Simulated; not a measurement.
# Effective band structure of Cs2NaLaCl6

How much of the parent's band structure survives the superstructure in Cs2NaLaCl6? Spin–orbit coupling is left out of the bands unless a step names it.

Program: an electronic-structure code. Level of theory: DFT, LDA+U, plane-wave PAW, default files, scalar-relativistic. Results are calculated unless marked as measured.

**1. The structure**

It takes space group Fm-3m (No. 225, cubic). The conventional cell has a = 11.159 Å, b = 11.159 Å, c = 11.159 Å, α = 90.00°, β = 90.00°, γ = 90.00°. La has 6 Cl at 2.78 Å nearest. Nearest to Cs lie 12 Cl at 3.95 Å. Cl has 1 La at 2.78 Å and 1 Na at 2.80 Å and 4 Cs at 3.95 Å nearest. Nearest to Na lie 6 Cl at 2.80 Å. Farther neighbours and most contacts between anions are not listed.

Coordinates:

```cif
data_structure
_symmetry_space_group_name_H-M 'P 1'
_symmetry_Int_Tables_number 1
_cell_length_a 7.8907
_cell_length_b 7.8907
_cell_length_c 7.8907
_cell_angle_alpha 60.000
_cell_angle_beta 60.000
_cell_angle_gamma 60.000
_cell_volume 347.40
loop_
_atom_site_label
_atom_site_type_symbol
_atom_site_fract_x
_atom_site_fract_y
_atom_site_fract_z
_atom_site_occupancy
La1 La 0.00000 0.00000 0.00000 1
Cs2 Cs 0.25000 0.25000 0.25000 1
Cs3 Cs 0.75000 0.75000 0.75000 1
Cl4 Cl 0.75122 0.75122 0.24878 1
Cl5 Cl 0.75122 0.24878 0.75122 1
Cl6 Cl 0.24878 0.75122 0.24878 1
Cl7 Cl 0.24878 0.75122 0.75122 1
Cl8 Cl 0.24878 0.24878 0.75122 1
Cl9 Cl 0.75122 0.24878 0.24878 1
Na10 Na 0.50000 0.50000 0.50000 1
```

**2. Effective bands**

The supercell folds the bands of 2 small cells together. Projecting each state on the small cell's wave vectors undoes that and gives the initial-state part of what angle-resolved photoemission maps, without matrix elements.

Contents of input.yaml:

```yaml
crystal:
  lattice:
    - [0.0, 5.579544, 5.579544]
    - [5.579544, 0.0, 5.579544]
    - [5.579544, 5.579544, 0.0]
  atoms:
    - { symbol: La, position: [0.0, 0.0, 0.0] }
    - { symbol: Cs, position: [0.25, 0.25, 0.25] }
    - { symbol: Cs, position: [0.75, 0.75, 0.75] }
    - { symbol: Cl, position: [0.751218, 0.751218, 0.248782] }
    - { symbol: Cl, position: [0.751218, 0.248782, 0.751218] }
    - { symbol: Cl, position: [0.248782, 0.751218, 0.248782] }
    - { symbol: Cl, position: [0.248782, 0.751218, 0.751218] }
    - { symbol: Cl, position: [0.248782, 0.248782, 0.751218] }
    - { symbol: Cl, position: [0.751218, 0.248782, 0.248782] }
    - { symbol: Na, position: [0.5, 0.5, 0.5] }
kpoints:
  mp_grid: { grid: [4, 4, 4] }
  band_path:
    path:
      - [[0.0, 0.0, 0.0], [0.5, 0.0, 0.5], [0.625, 0.25, 0.625]]
      - [[0.375, 0.375, 0.75], [0.0, 0.0, 0.0], [0.5, 0.5, 0.5], [0.5, 0.25, 0.75], [0.5, 0.0, 0.5]]
    npoints: 8
scf:
  occupations: { method: fermi_dirac, width: 0.02 }
  n_extra_bands: 18
hamiltonian:
  xc: lda
  pseudopotentials: { kind: paw }
  hubbard: [{ species: La, l: f, u_eff: 6 }]
output:
  forces: true
  stress: true
  dos:
    projected: true
    de: 0.05
    e_range: [-30, 12]
    nscf_kmesh: { grid: [6, 6, 6] }
  fatbands: true
  eigenstates:
    kpoints:
      - [0.0, 0.0, 0.0]
      - [0.0625, 0.0, 0.0625]
      - [0.125, 0.0, 0.125]
      - [0.1875, 0.0, 0.1875]
      - [0.25, 0.0, 0.25]
      - [0.3125, 0.0, 0.3125]
      # [... 45 more points ...]
      - [-0.375, -0.375, 0.0]
      - [-0.4375, -0.4375, 0.0]
    e_range: [-7.0, 6.0]
    unfold: { supercell_matrix: [[0, 1, 1], [1, 0, 1], [1, 1, 0]] }
```

Run with:

```
$ dft run input.yaml --threads 4 --pin off --max-ram 10240MiB --backend cpu --events-out ev --progress --plain --runs-dir out
```

Numbers of over 12 decimals in the logs are rounded to 6 here.

The program printed:

```text
La: projections on atomic orbitals take those of the free atom [Kr 4d10] 4f0 5s2 5p6 5d1 6s2, of charge +0.00 (hamiltonian.pseudopotentials.projection_atoms); the dataset's partial waves leave at most 1.9e-5 of an orbital's norm unspanned inside its sphere
Cs: projections on atomic orbitals take those of the free atom [Kr 4d10] 5s2 5p6 6s1, of charge +0.00 (hamiltonian.pseudopotentials.projection_atoms); the dataset's partial waves leave at most 8.5e-6 of an orbital's norm unspanned inside its sphere
Cl: projections on atomic orbitals take those of the free atom [Ne] 3s2 3p5, of charge +0.00 (hamiltonian.pseudopotentials.projection_atoms); the dataset's partial waves leave at most 2.1e-7 of an orbital's norm unspanned inside its sphere
Na: projections on atomic orbitals take those of the free atom [He] 2s2 2p6 3s1, of charge +0.00 (hamiltonian.pseudopotentials.projection_atoms); the dataset's partial waves leave at most 1.8e-8 of an orbital's norm unspanned inside its sphere
scf.n_extra_bands = 18 over 40 filled bands (N_el = 80.0): the run solves 58 bands
Engine: dft, x86_64-unknown-linux-gnu
Pseudopotentials: kind: paw
Pseudopotential: La, paw, valence charge 11, recommended cutoff 420 eV (normal), La.paw
Pseudopotential: Cs, paw, valence charge 9, recommended cutoff 420 eV (normal), Cs.paw
Pseudopotential: Cl, paw, valence charge 7, recommended cutoff 420 eV (normal), Cl.paw
Pseudopotential: Na, paw, valence charge 9, recommended cutoff 420 eV (normal), Na.paw
Functional definition: SPW92
  exchange = slater_x
  correlation = pw_c
Crystal: 10 atoms, lattice volume = 347.397 Å³
Basis set: ecut = 420 eV, 6855 PW (Γ)
Bands: 58, of which v1, the nominal top of the filled ones, is band 40 counted from 1 (39 counted from 0)
Symmetry: 48 space group operations
Space group: Fm-3m (ITA 225), of the structure as read, at distance tolerance 7.0e-5 Å
k-points: 8 of 64
Non-local potential: La, projectors of the file, l = 0: 3, l = 1: 2, l = 2: 2, l = 3: 3
Non-local potential: Cs, projectors of the file, l = 0: 3, l = 1: 2, l = 2: 2, l = 3: 2
Non-local potential: Cl, projectors of the file, l = 0: 2, l = 1: 2, l = 2: 2
Non-local potential: Na, projectors of the file, l = 0: 3, l = 1: 2, l = 2: 1
PAW form: soft (Blöchl's): semilocal exchange-correlation on the pseudo side does not see the compensation charge
PAW frozen core: La, regenerated for the run's functional, and the local potential with it (the file was generated under x = pbe(κ = 0.804, μ = 0.219515), c = pbe(β = 0.066725))
PAW frozen core: Cs, regenerated for the run's functional, and the local potential with it (the file was generated under x = pbe(κ = 0.804, μ = 0.219515), c = pbe(β = 0.066725))
PAW frozen core: Cl, regenerated for the run's functional, and the local potential with it (the file was generated under x = pbe(κ = 0.804, μ = 0.219515), c = pbe(β = 0.066725))
PAW frozen core: Na, regenerated for the run's functional, and the local potential with it (the file was generated under x = pbe(κ = 0.804, μ = 0.219515), c = pbe(β = 0.066725))
PAW one-centre angular grid: La, 590 points (default); XC on 64 Gauss nodes
PAW one-centre angular grid: Cs, 194 points (default); XC on 64 Gauss nodes
PAW one-centre angular grid: Cl, 110 points (default); XC on 64 Gauss nodes
PAW one-centre angular grid: Na, 110 points (default); XC on 64 Gauss nodes
Initial density: superposition of atomic densities (chi_scale 0.1, normalization cell, long waves of neutral atoms under a Hubbard term (reshape's long-wave potential 0.00 eV rms, cloud 3.46 Å wide))
Initial wavefunctions: pseudopotential atomic-orbital guess
Functional: x = slater, c = lda
SCF iter   1: F=—  HF=-24841.310188 eV  |F-HF|=—  |Δ(HF+E_count)|=         —  Δρ=4.09e-2  dr2=1.19e1  ethr=3.10e-3  ⟨swp⟩=8.8  Hψ=2339  notcnv=0
preconditioner: auto → Resta (q_TF=auto, 2.136 Å⁻¹)  ε∞=3.7  [insulator: Δε(μ)=3.347 eV  Ē_g=9.396 eV  σ=0.020 eV  W_gap=1.00  n_scr=58 (ndim 8)  ℏωp=15.4 eV  f_vac=0.000  D(μ)=0.00/eV (n_scr^D=0)  ε∞_Penn≈3.7]
SCF iter   2: F=—  HF=-24837.920306 eV  |F-HF|=—  |Δ(HF+E_count)|=    3.39e0  Δρ=1.18e-2  dr2=1.03e0  ethr=3.10e-3  ⟨swp⟩=3.4  Hψ=933  notcnv=0  defer=110
SCF iter   3: F=—  HF=-24837.514845 eV  |F-HF|=—  |Δ(HF+E_count)|=   4.05e-1  Δρ=5.51e-3  dr2=2.61e-1  ethr=1.29e-3  ⟨swp⟩=2.2  Hψ=695  notcnv=0  defer=110
SCF iter   4: F=—  HF=-24837.388333 eV  |F-HF|=—  |Δ(HF+E_count)|=   1.27e-1  Δρ=1.27e-3  dr2=9.31e-3  ethr=3.26e-4  ⟨swp⟩=3.0  Hψ=827  notcnv=0  defer=110
SCF iter   5: F=—  HF=-24837.387387 eV  |F-HF|=—  |Δ(HF+E_count)|=   9.46e-4  Δρ=5.61e-4  dr2=8.26e-4  ethr=1.16e-5  ⟨swp⟩=2.9  Hψ=752  notcnv=0  defer=110
SCF iter   6: F=—  HF=-24837.387354 eV  |F-HF|=—  |Δ(HF+E_count)|=   3.38e-5  Δρ=9.64e-5  dr2=3.47e-5  ethr=1.03e-6  ⟨swp⟩=3.1  Hψ=567  notcnv=0  defer=110
SCF iter   7: F=—  HF=-24837.387294 eV  |F-HF|=—  |Δ(HF+E_count)|=   5.99e-5  Δρ=1.85e-5  dr2=1.64e-6  ethr=4.34e-8  ⟨swp⟩=2.1  Hψ=690  notcnv=0  defer=110
SCF iter   8: F=—  HF=-24837.387294 eV  |F-HF|=—  |Δ(HF+E_count)|=   4.90e-7  Δρ=6.84e-6  dr2=1.89e-7  ethr=2.04e-9  ⟨swp⟩=2.2  Hψ=677  notcnv=0  defer=110
SCF iter   9: F=-24837.387294 eV  HF=-24837.387294 eV  |F-HF|=3.02e-10  |Δ(HF+E_count)|=   2.04e-8  Δρ=1.00e-6  dr2=5.75e-9  ethr=1.25e-10  ⟨swp⟩=14.8  Hψ=2978  notcnv=0
SCF 1 converged in 9 iterations: F = -24837.387294 eV  dr2 = 5.75e-9
  greatest PAW one-centre occupation: 0.999 electrons in one spin orbital (limit 2), on the Na atom at site 9 (counted from 0), in its partial waves of l = 0
NSCF: frozen V_eff on 50 k-points
NSCF: frozen V_eff on 16 k-points
[...]
SCF converged after 9 iterations
Free energy (F): -24837.387294 eV
Harris-Foulkes:  -24837.387294 eV  (|F-HF|=3.02e-10)
Internal energy: -24837.387294 eV  (E = F + TS)
E sigma→0 (E₀):  -24837.387294 eV
Fermi energy:    3.630618 eV
--- Per-component energies (eV) ---
  E_band       = -597.785328
  E_kinetic    = 1559.918291
  E_local      = -4236.685449  (includes V_loc(G=0)·N_el)
  E_nonlocal   = 460.402165
  E_hartree    = 1468.876489
  E_xc         = -1156.388503
  E_vxc        = -1177.386898  (∫ρ·V_xc dr)
  E_hubbard    = 0.379855  (on-site DFT+U / exact-exchange correction)
  E_vhub       = 0.374861  (the Hubbard potential's part of the band-sum identity)
  E_paw        = -19044.822808  (= ΣΔE_a)
  E_vpaw       = -142.163819  (= ΣTr[D̂ρ^β])
  E_aug_tail   = 0.000591  (compensation charges beyond the density's cutoff)
  E_ewald      = -3891.215596
  E_core_change = 2.147669  (= ΣΔE_core)
  E_smearing   = -0.000000  (= −TS)
  E_closure    = -0.000000  (closes the sum)
  Σ components = -24837.387294   (vs F -24837.387294, Δ=0.00e0)
--- Forces (eV/Å), atoms counted from 1 ---
  atom   1  La     0.00000000    -0.00000000     0.00000000
  atom   2  Cs    -0.00000000    -0.00000000     0.00000000
  atom   3  Cs    -0.00000000    -0.00000000    -0.00000000
  atom   4  Cl     0.00000000    -0.00000000     0.00404330
  atom   5  Cl    -0.00000000     0.00404330    -0.00000000
  atom   6  Cl     0.00000000    -0.00404330     0.00000000
  atom   7  Cl     0.00404330     0.00000000     0.00000000
  atom   8  Cl    -0.00000000    -0.00000000    -0.00404330
  atom   9  Cl    -0.00404330    -0.00000000    -0.00000000
  atom  10  Na     0.00000000     0.00000000     0.00000000
  max |Σ_I F_I| component: 6.07e-18 eV/Å
--- Stress (GPa, compression-positive) ---
       -2.203463       0.000000       0.000000
        0.000000      -2.203463      -0.000000
       -0.000000      -0.000000      -2.203463
  P = ⅓ Tr σ = -2.2035 GPa (-22.035 kbar)
--- Band table (eV; the first three rows and the last of 8) ---
  k-point 0: bands = [... 36 lower, 1.0107, 1.2176, 1.2176, 1.2176, 5.9982, 6.1422, 6.1422, 6.1422, ... 14 higher]
  k-point 1: bands = [... 36 lower, 0.9790, 1.1087, 1.1087, 1.1468, 6.2332, 6.2703, 6.2703, 6.5135, ... 14 higher]
  k-point 2: bands = [... 36 lower, 0.9416, 0.9569, 0.9569, 1.0144, 6.3270, 6.3868, 6.3868, 7.4333, ... 14 higher]
  k-point 7: bands = [... 36 lower, 0.7637, 0.7637, 1.0400, 1.0400, 6.4360, 6.4360, 6.6197, 7.5605, ... 14 higher]
Occupation matrices written to <dir>
```

It took 26 s on 4 threads of AMD EPYC 9R14 (Zen 4), shared host; peak memory 1.6 GiB; 94 s of CPU time.

Reading the cycles: dr2 is the Hartree energy of the density residual (eV), the measure of convergence; HF is the Harris–Foulkes estimate of the energy, which meets the free energy F at convergence.

Numbers from this step:

* free energy: -24837.3873 eV
* Fermi energy: 3.631 eV
* symmetry operations: 48
* pressure: -2.203 GPa
* gap on the k-mesh: 4.781 eV
* zero of energy: valence-band maximum
* share of occupied states in no projected shell: 0.003 of the occupied states in the window
* gap on the path: 4.781 eV
* least direct gap on the path: 4.781 eV
* valence top on path: 0 eV

A(k,E), total over k along the path and E. Zero: valence-band maximum.

Ten even steps from '0' (0.0 eV⁻¹) to '9' (8.6 eV⁻¹), each cell a mean:
```
111233343331110122111233311463
556777776677555687787776777656
354333221234535434566433366431
201110000001021010000000000000
023222222223201321000122210112
631100000001365200111100011000
000000000000000000000000000000
000000000000000000000000000000
000000000000000000000000000000
000000000000000000000000000000
000000000000000000000000000000
000000000000000000000000000000
000000000000000000000000000000
000000000000000000000000000000
975444432335787555544555545542
469898887898645862100146830247
432333344432343235788744368754
001001211121000123211332011221
000000000000000000010000000000
000000000000000000000000000000
000000000000000000000000000000
000000000000000000000000000000
```
Columns: k along the path (Å⁻¹) from 0 to 4.26 (not evenly spaced); rows upwards: E (eV) from -4.29 to 7.77.

The electronic bands at the labelled points (eV, zero at the valence-band maximum; v1 is the highest filled band, c1 the lowest empty one):

```csv
point,v4,v3,v2,v1,c1,c2,c3,c4
Γ,-0.21,0.00,0.00,0.00,4.78,4.92,4.92,4.92
halfway,-0.30,-0.17,-0.17,-0.01,4.99,5.15,5.15,5.43
X,-0.55,-0.31,-0.31,-0.01,5.06,5.40,5.40,6.10
halfway,-0.47,-0.36,-0.30,-0.03,5.08,5.38,5.39,6.16
U,-0.37,-0.35,-0.30,-0.09,5.12,5.33,5.35,6.32
jump to K,-0.37,-0.35,-0.30,-0.09,5.12,5.33,5.35,6.32
halfway,-0.25,-0.20,-0.12,-0.09,5.07,5.10,5.11,5.51
Γ,-0.21,0.00,0.00,0.00,4.78,4.92,4.92,4.92
halfway,-0.24,-0.11,-0.11,-0.07,5.02,5.05,5.05,5.30
L,-0.28,-0.26,-0.26,-0.20,5.11,5.17,5.17,6.22
halfway,-0.36,-0.30,-0.20,-0.19,5.17,5.19,5.28,6.40
W,-0.45,-0.45,-0.18,-0.18,5.22,5.22,5.40,6.34
halfway,-0.36,-0.36,-0.35,-0.05,5.10,5.34,5.40,6.21
X,-0.55,-0.31,-0.31,-0.01,5.06,5.40,5.40,6.10
```

Of the projections kept (La s, La p, La d, Cs s, Cs p, Cl s, Cl p, Na s, not projected), the largest for each band there; the rest of the weight can lie on other orbitals:

```csv
point,v4,v3,v2,v1,c1,c2,c3,c4
Γ,Cl p 0.97,Cl p 1.00,Cl p 1.00,Cl p 1.00,Cs s 0.67,La d 0.75,La d 0.75,La d 0.75
X,Cl p 0.99,Cl p 0.97,Cl p 0.97,Cl p 1.00,La d 0.81,La d 0.83,La d 0.83,La d 0.41
U,Cl p 0.97,Cl p 0.99,Cl p 0.97,Cl p 0.99,La d 0.80,La d 0.82,La d 0.82,La d 0.39
K,Cl p 0.97,Cl p 0.99,Cl p 0.97,Cl p 0.99,La d 0.80,La d 0.82,La d 0.82,La d 0.39
Γ,Cl p 0.97,Cl p 1.00,Cl p 1.00,Cl p 1.00,Cs s 0.67,La d 0.75,La d 0.75,La d 0.75
L,Cl p 0.98,Cl p 0.97,Cl p 0.97,Cl p 1.00,La d 0.77,La d 0.77,La d 0.77,Cs s 0.52
```

Peaks of A(k,E) at the labelled points: for each region the eleven nearest the zero at most, each over 6 % of that point's highest, and the highest may be left out; weight and spread sum the levels within three half widths or 0.3 eV, so near peaks share levels. Peaks of the spectral function, the first 40 of 43 rows:

```csv
point,weight on,E (eV),A (1/eV),weight near the peak,rms spread of levels (eV)
Γ,total,-1.07,18.6,2.952,0.027
Γ,total,-0.47,19.42,5.947,0.126
Γ,total,-0.21,19.6,5.951,0.126
Γ,total,4.79,7.659,3.103,0.067
Γ,total,4.93,13.75,3.103,0.067
Γ,total,6.13,12.92,2.431,0.102
Γ,total,6.39,3.449,2.698,0.162
Γ,total,6.61,2.535,2.166,0.178
Γ,total,6.83,9.667,2.841,0.151
Γ,total,7.09,7.514,2.813,0.14
Γ,total,7.77,5.4,0.856,0
X,total,-2.15,2.224,0.335,0
X,total,-1.41,4.881,0.716,0.02
X,total,-1.01,17.57,3.417,0.026
X,total,-0.57,14.62,4.533,0.134
X,total,-0.31,12.57,4.281,0.132
X,total,5.05,4.343,0.658,0
X,total,5.39,6.27,0.995,0
X,total,6.09,4.28,0.628,0
X,total,6.39,6.58,1.587,0.146
X,total,6.81,20.75,3.829,0.075
X,total,7.13,7.895,1.788,0.127
M,total,-2.15,4.358,0.665,0
M,total,-1.55,7.403,2.284,0.068
M,total,-1.41,9.206,2.284,0.068
M,total,-0.97,10.2,1.583,0.014
M,total,-0.59,17.93,3.467,0.06
M,total,-0.31,1.803,3.719,0.249
M,total,-0.01,6.535,1.135,0.096
M,total,5.05,2.333,0.342,0
M,total,5.39,6.26,1.005,0
M,total,6.09,2.508,0.372,0
M,total,6.81,20.29,4.171,0.104
R,total,-2.15,6.245,0.973,0
R,total,-1.41,14.8,4.87,0.06
R,total,-1.29,20.5,4.968,0.07
R,total,-0.01,18.78,3.041,0.025
R,total,4.93,5.527,0.897,0.017
R,total,6.39,16.48,3.302,0.089
R,total,6.61,6.143,4.834,0.197
```

Edge weights, by row:

```csv
state (among the solved points),E (eV),k1,k2,k3,weight
valence top,0,0.5,0.5,0.5,0.999
conduction bottom,4.781,0,0,0,0.988
conduction bottom,4.781,0.5,0.5,0.5,0.012
```

The DOS has structure finer than the step of the table below, so its rows give means over 1 eV, whole bins alone (the curve runs from -22.4 to 7.14 eV). Peaks (eV: height): total -20.9: 60, -14.7: 60, -6.0: 88.7, 6.8: 72.1; Cl 3p -1.7: 16.5, -1.2: 20.2, -0.7: 27.8, -0.3: 35.1; Cs 5p -6.0: 87.0; Cl 3s -14.7: 8.94, -12.4: 33.6, -11.9: 43.0; La 5d -12.4: 2.60, -1.2: 2.32, 5.1: 17.8.

* holds the states left over by the projection beside any projected weight of its own, shared among the starred shells. DOS against E, zero at the valence-band maximum; means over each step; 7 of 15 lines; values in states/eV/cell:

```csv
E (eV),total,Cl 3p,Cs 5p,Cl 3s,La 5d,La 5p,La 6s
-21,6.00,0.00710,0,0.00309,1.9e-4,0,1.2e-4
-20,0,0,0,0,0,0,0
-19,4.00,0.00525,0,3.2e-4,0.00769,0,0.00769
-18,0,0,0,0,0,0,0
-17,0,0,0,0,0,0,0
-16,0,0,0,0,0,0,0
-15,6.00,0.157,8.1e-4,0.894,4.0e-5,4.90,2.3e-4
-14,0,0,0,0,0,0,0
-13,0.679,2.5e-4,5.6e-4,0.580,0.0149,0.00100,0.0463
-12,11.3,0.0235,0.00664,9.71,0.299,0.918,0.150
-11,0,0,0,0,0,0,0
-10,0,0,0,0,0,0,0
-9,0,0,0,0,0,0,0
-8,0,0,0,0,0,0,0
-7,0,0,0,0,0,0,0
-6,12.0,0.122,11.8,0.0187,0.0251,0,0.00826
-5,0,0,0,0,0,0,0
-4,0,0,0,0,0,0,0
-3,0,0,0,0,0,0,0
-2,5.42,4.51,0,0.0415,0.494,0,0.148
-1,18.9,17.2,0,0.0446,0.880,0,0.0525
0,11.7,11.4,0,0.00671,0.0378,0,0.00234
1,0,0,0,0,0,0,0
2,0,0,0,0,0,0,0
3,0,0,0,0,0,0,0
4,0,0,0,0,0,0,0
5,6.27,0.721,0,0.0499,4.73,0,0.0336
6,2.91,0.142,0,0.214,0.311,0,0.133
```

This run's widths, added to any smearing of the DOS itself: Gaussian 0.6 eV, Lorentzian 0.05 eV plus 0.08 an eV of depth. Table of intensity by binding energy, zero at the valence-band maximum; values in % of the maximum within 13 eV:

```csv
binding energy (eV),21.2 eV,100 eV,1486.7 eV,9251.7 eV
-1,1.14,1.12,1.24,0.529
0,48.4,48.4,38.5,5.44
1,78.3,73.3,63.7,9.95
2,21.8,19.0,18.9,4.10
3,1.91,1.37,2.59,1.75
4,2.25,0.927,3.74,3.40
5,9.49,2.07,15.2,14.9
6,62.4,11.1,97.0,97.0
7,6.63,1.69,11.4,11.1
8,1.66,1.02,4.27,3.88
9,0.761,1.23,4.02,3.35
10,0.441,2.10,6.49,5.04
11,-,6.22,19.7,14.5
12,-,19.8,62.9,44.6
13,-,9.95,32.0,23.6
14,-,5.90,27.2,25.5
15,-,6.70,35.1,34.8
16,-,3.38,10.9,11.1
17,-,3.48,6.44,7.47
18,-,5.58,8.84,12.6
19,-,11.8,19.1,29.9
20,-,27.6,14.7,17.5
21,-,47.4,11.9,6.58
22,-,20.3,5.41,3.15
```

Maxima picked by a test of local sharpness, so broad peaks and shoulders can be missing; peaks within 0.45 eV of a curve's cut are left out. Valence peaks, by row:

```csv
photon energy (eV),binding energy (eV),height (% of the maximum within 13 eV),main shell,its share (%)
21.2,5.931,64.35,Cs 5p,98.94
21.2,0.4812,100,Cl 3p,98.35
100,20.88,48.21,Na 2p,98.6
100,14.63,7.596,La 5p,46.27
100,12.13,20.21,Cl 3s,91.24
100,5.931,11.38,Cs 5p,91.07
100,0.4812,100,Cl 3p,95.64
1487,19.23,19.92,Cs 5s,83.6
1487,14.68,40.97,La 5p,78.31
1487,12.08,63.79,Cl 3s,84.27
1487,5.931,100,Cs 5p,98.38
1487,0.4812,79.77,Cl 3p,95.39
9252,19.18,30.98,Cs 5s,95.86
9252,14.68,40.4,La 5p,84.6
9252,12.08,45.09,Cl 3s,77.72
9252,5.931,100,Cs 5p,99.06
9252,0.5312,11.18,Cl 3p,85.7
```

Shapes are the site's partial DOS without matrix elements, which overweights lines from ligand s bands. Table of intensity by emission energy less the core level's binding energy, zero at the valence-band maximum; read off at these points; values in % of the unpolarised maximum:

```csv
emission energy less the core level's binding energy (eV),Cl K-beta,"Cl L2,3"
-22.00,0.0664,0.443
-21.50,0.0736,0.500
-21.00,0.0807,0.567
-20.50,0.0854,0.636
-20.00,0.0894,0.717
-19.50,0.0950,0.821
-19.00,0.100,0.956
-18.50,0.105,1.13
-18.00,0.112,1.36
-17.50,0.124,1.68
-17.00,0.142,2.15
-16.50,0.171,2.88
-16.00,0.221,4.14
-15.50,0.309,6.68
-15.00,0.430,11.6
-14.50,0.462,14.6
-14.00,0.370,14.6
-13.50,0.293,20.8
-13.00,0.264,42.0
-12.50,0.268,85.4
-12.16,0.281,99.8
-12.00,0.286,98.1
-11.50,0.287,60.3
-11.00,0.282,26.0
-10.50,0.292,13.2
-10.00,0.313,7.85
-9.50,0.344,5.20
-9.00,0.385,3.70
-8.50,0.437,2.77
-8.00,0.505,2.16
-7.50,0.598,1.73
-7.00,0.737,1.43
-6.50,0.982,1.26
-6.00,1.33,1.34
-5.50,1.41,1.00
-5.00,1.55,0.778
-4.50,1.94,0.665
-4.00,2.61,0.585
-3.50,3.82,0.524
-3.00,6.25,0.482
-2.50,12.6,0.486
-2.00,29.8,0.926
-1.50,56.4,1.86
-1.00,83.7,1.10
-0.50,99.5,0.883
0.00,59.2,0.362
0.50,19.2,0.260
1.00,8.53,0.233
```

[end of part 1 of 2]

[Logs are printed without paths, hosts, clocks, repeated set-up lines and the standing remarks that a program may print on its own settings, such as how far it seeks lower states.]

[Hosts, paths, dates, database ids (printed as entryN), source tags and the programs' standing remarks are cut or masked in the printed files.]

[Maps of the electrostatic potential energy from the program leave out the sawtooth potential of an applied field or a dipole correction, so their vacuum need not be flat; work functions include it.]
